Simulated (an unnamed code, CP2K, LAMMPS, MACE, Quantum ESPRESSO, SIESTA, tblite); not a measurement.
**How stiff is amorphous 30In2O3-70HfO2 (mol %) (83 atoms)? Programs compared**

How stiff is amorphous 30In2O3-70HfO2 (mol %) (83 atoms) under an even change of volume, and do other programs and learned potentials give the same pressure and slope as plane waves?

Results are calculated, not measured.

**1. Set-up**

The cell holds 83 atoms (14 In, 16 Hf and 53 O), with edges of 10.45, 10.45 and 10.45 Å. Recipe: 83 atoms (14 Sc, 16 Zr, 53 O) placed at random at 4.52 g/cm³, melted at 5000 K for 10 ps at fixed volume with the Morse and Coulomb pair potential with partial charges (Pedone, Malavasi, Menziani, Cormack and Segre, J. Phys. Chem. B 110, 11780 (2006)). Quenched from 5000 K to 300 K at 200 K/ps and fixed volume, held 10 ps at zero pressure, then minimised at fixed cell. Then Sc was replaced by In, Zr was replaced by Hf and the cell scaled by 1.022 (the potential has no terms for the new elements, so the cell is a start for a DFT relaxation). Then the atoms were relaxed with MACE MP-0b3 medium in the fixed cell.

Bonds by pair of elements; cutoffs follow the first minimum of g(r), held within bounds set by covalent radii, and pairs that aren't listed don't count as bonded:

```
pair A-B  cutoff (Å)  bonds  mean length (Å)  spread (Å)  shortest (Å)  B about A  A about B
    O-Hf        2.82    100             2.15       0.128          1.94       1.89       6.25
    O-In        2.77     79             2.24       0.136          2.03       1.49       5.64
```

**2. The reference input**

Quantum ESPRESSO 7.5: Kohn-Sham DFT, PBE, SSSP efficiency 1.3.0 pseudopotentials, plane waves. Its input, pw.in, for the unchanged cell:

```
&control
  calculation = 'scf'
  pseudo_dir = './pseudo'
  outdir = './tmp'
  disk_io = 'none'
  tprnfor = .true.
  tstress = .true.
/
&system
  ibrav = 0
  nat = 83
  ntyp = 3
  ecutwfc = 60
  ecutrho = 480
  nosym = .true.
  occupations = 'smearing'
  smearing = 'fd'
  degauss = 0.003675
/
&electrons
  conv_thr = 4.1e-07
  electron_maxstep = 100
  mixing_beta = 0.4
  mixing_mode = 'plain'
  diagonalization = 'david'
/
ATOMIC_SPECIES
In 114.818 In.upf
Hf 178.490 Hf.upf
O 15.999 O.upf
CELL_PARAMETERS angstrom
10.44983 0.00000 0.00000
0.00000 10.44983 0.00000
0.00000 0.00000 10.44983
ATOMIC_POSITIONS crystal
In 0.80249 0.04790 0.60073
In 0.94191 0.86034 0.31968
In 0.12258 0.16655 0.46799
In 0.85735 0.39029 0.58050
[... 77 atom lines left out ...]
O 0.85660 0.57611 0.67450
O 0.73466 0.38359 0.40566
K_POINTS gamma
```

```console
$ OMP_NUM_THREADS=1 mpirun -np 4 pw.x -in pw.in > output.txt
```

Run time: 4.2 min. Hardware: 4 MPI ranks of Arm Neoverse V2, shared host; peak memory 3.9 GiB.

It converged with an r.m.s. force component of 0.080 eV/Å and a pressure of -4.1 GPa.

**3. Programs and settings**

Every level solves the same cells as single points. CPU time is summed over a level's finished runs, on a host shared with the other runs, so it is rough; the force column is the median over cells of the r.m.s. difference of force components from the reference.

| level | basis or training data | k-points | runs finished | CPU time | peak memory (GiB) | force difference (meV/Å) |
| --- | --- | --- | --- | --- | --- | --- |
| QE, PBE | plane waves, SSSP efficiency, 60/480 Ry | Γ | 3 of 3 | 51 min | 3.9 | reference |
| CP2K double zeta, PBE | DZVP-MOLOPT-SR, GTH-PBE potentials, 800 Ry | Γ | 3 of 3 | - | - | 144 |
| SIESTA DZP, PBE | DZP orbitals, shift 0.01 Ry, mesh 500 Ry | Γ | 3 of 3 | - | - | 106 |
| CP2K double zeta, RPBE | DZVP-MOLOPT-SR, GTH-PBE potentials, 800 Ry | Γ | 3 of 3 | - | - | 144 |
| MACE MP-0b3 medium | trained on PBE(+U) plane-wave data | - | 3 of 3 | - | - | 82 |
| MACE MPA-0 medium | trained on PBE(+U) plane-wave data | - | 3 of 3 | - | - | 90 |

Runs without a converged result: tblite GFN1-xTB, 3 single points (refused). A level enters a table below only where it finished every cell that the table needs.

The reference's own r.m.s. force component runs from 80 to 86 meV/Å over these cells. MACE MP-0b3 medium relaxed the atoms, so in the cells that it relaxed its own forces are small, and its entry isn't an independent test there.

**4. Pressure against volume**

The cell is scaled evenly, and at each volume MACE MP-0b3 medium relaxes the atoms again before the single points. The unchanged volume is 13.748 Å³ an atom. Pressures in GPa:

```
                 level   -3 %      0   +3 %
               QE, PBE  -0.78  -4.05  -6.49
 CP2K double zeta, PBE  -2.33  -5.56  -7.99
       SIESTA DZP, PBE   0.96  -2.56  -5.20
CP2K double zeta, RPBE   0.73  -2.61  -5.14
    MACE MP-0b3 medium  -0.95  -4.06  -6.40
     MACE MPA-0 medium  -0.86  -4.05  -6.42
```

Energy less that of the unchanged cell at the same level, in meV an atom:

```
                 level   -3 %   +3 %
               QE, PBE  -5.77  13.44
 CP2K double zeta, PBE  -8.18  15.79
       SIESTA DZP, PBE  -6.49  15.53
CP2K double zeta, RPBE  -1.33   9.23
    MACE MP-0b3 medium  -6.63  13.39
     MACE MPA-0 medium  -6.43  13.81
```

**5. Moduli**

From the three volumes nearest the unchanged one: B from the slope of pressure against ln V and from the curvature of the energy, the pressure that the slope of the energy implies, and the volume change at which the printed pressure crosses zero (a dash if it doesn't within the range).

| level | B from pressures (GPa) | B from energies (GPa) | printed pressure (GPa) | pressure from energies (GPa) | zero pressure at (%) |
| --- | --- | --- | --- | --- | --- |
| QE, PBE | 95.2 | 99.2 | -4.05 | -3.73 | - |
| CP2K double zeta, PBE | 94.3 | 98.5 | -5.56 | -4.66 | - |
| SIESTA DZP, PBE | 102.8 | 117.0 | -2.56 | -4.28 | -2.2 |
| CP2K double zeta, RPBE | 97.8 | 102.2 | -2.61 | -2.05 | -2.4 |
| MACE MP-0b3 medium | 90.9 | 87.5 | -4.06 | -3.89 | - |
| MACE MPA-0 medium | 92.7 | 95.6 | -4.05 | -3.93 | - |

As a check by hand on the reference: from -3 to +3 % the pressure falls by 5.71 GPa while ln V grows by 0.0600, a ratio of 95.1 GPa.

Gap between the highest filled and the lowest empty level on the runs' k-points, in eV:

```csv
level,-3 %,0,+3 %
"QE, PBE",1.91,1.77,1.65
"CP2K double zeta, PBE",1.87,1.73,1.62
"SIESTA DZP, PBE",1.85,1.71,1.60
"CP2K double zeta, RPBE",1.96,1.82,1.71
```

**6. Outcome**

The plane-wave reference (PBE) gives a bulk modulus of 95.2 GPa from its pressures, at a volume where its pressure is -4.05 GPa, and the pressure stays negative over the whole range. Other programs at PBE: CP2K double zeta, PBE 94.3 GPa (-1 %) and SIESTA DZP, PBE 102.8 GPa (+8 %); their pressures lie -1.51 to +1.49 GPa from the reference's. Other functionals: CP2K double zeta, RPBE 97.8 GPa (+3 %); its pressure lies +1.44 GPa from the reference's.

Learned potentials: MACE MP-0b3 medium 90.9 GPa (-5 %) and MACE MPA-0 medium 92.7 GPa (-3 %); their pressures lie -0.01 to -0.00 GPa from the reference's. All slopes lie within 8 % of the reference's, while the pressures at one volume spread over 3.0 GPa, so the levels would settle at unlike volumes. Moduli from the energies run from 88 to 117 GPa and part from those from pressures by as much as +14 % (SIESTA DZP, PBE); they rest on small differences of energy, and for levels other than MACE MP-0b3 medium they hold the work of leftover forces. The reference's gap falls as the cell grows, from 1.91 eV at -3 % to 1.65 eV at +3 %.

**Limits.** The atoms follow MACE MP-0b3 medium, not each level's own minimum, so these moduli only approach relaxed ones and hang on that choice. Three points at finite strain give rough moduli, at the given volume rather than at zero pressure. Pressures at a fixed plane-wave cutoff or in a small atom-centred basis hold some basis error. The quench rate of 200 K/ps is many orders above laboratory rates, so the cell is likely richer in defects and strain than a real sample. The reference samples only Γ, in a cell whose shortest periodic width is 10 Å. Spin–orbit coupling is left out, which matters for the levels of the heavy elements. The reference isn't exact: its cutoffs and mesh weren't converged further here. SIESTA's automatically made basis is far from complete, and its potentials were converted by us (checked for H, C, O, Si, Ge and Ca alone). Where levels are smeared, the DFT runs use Fermi–Dirac occupations at 580 K (0.05 eV), and energies are free energies.

[Logs are printed without paths, hosts, clocks, repeated set-up lines and the standing remarks that a program may print on its own settings, such as how far it seeks lower states.]

[Hosts, paths, dates, database ids (printed as entryN), source tags and the programs' standing remarks are cut or masked in the printed files.]
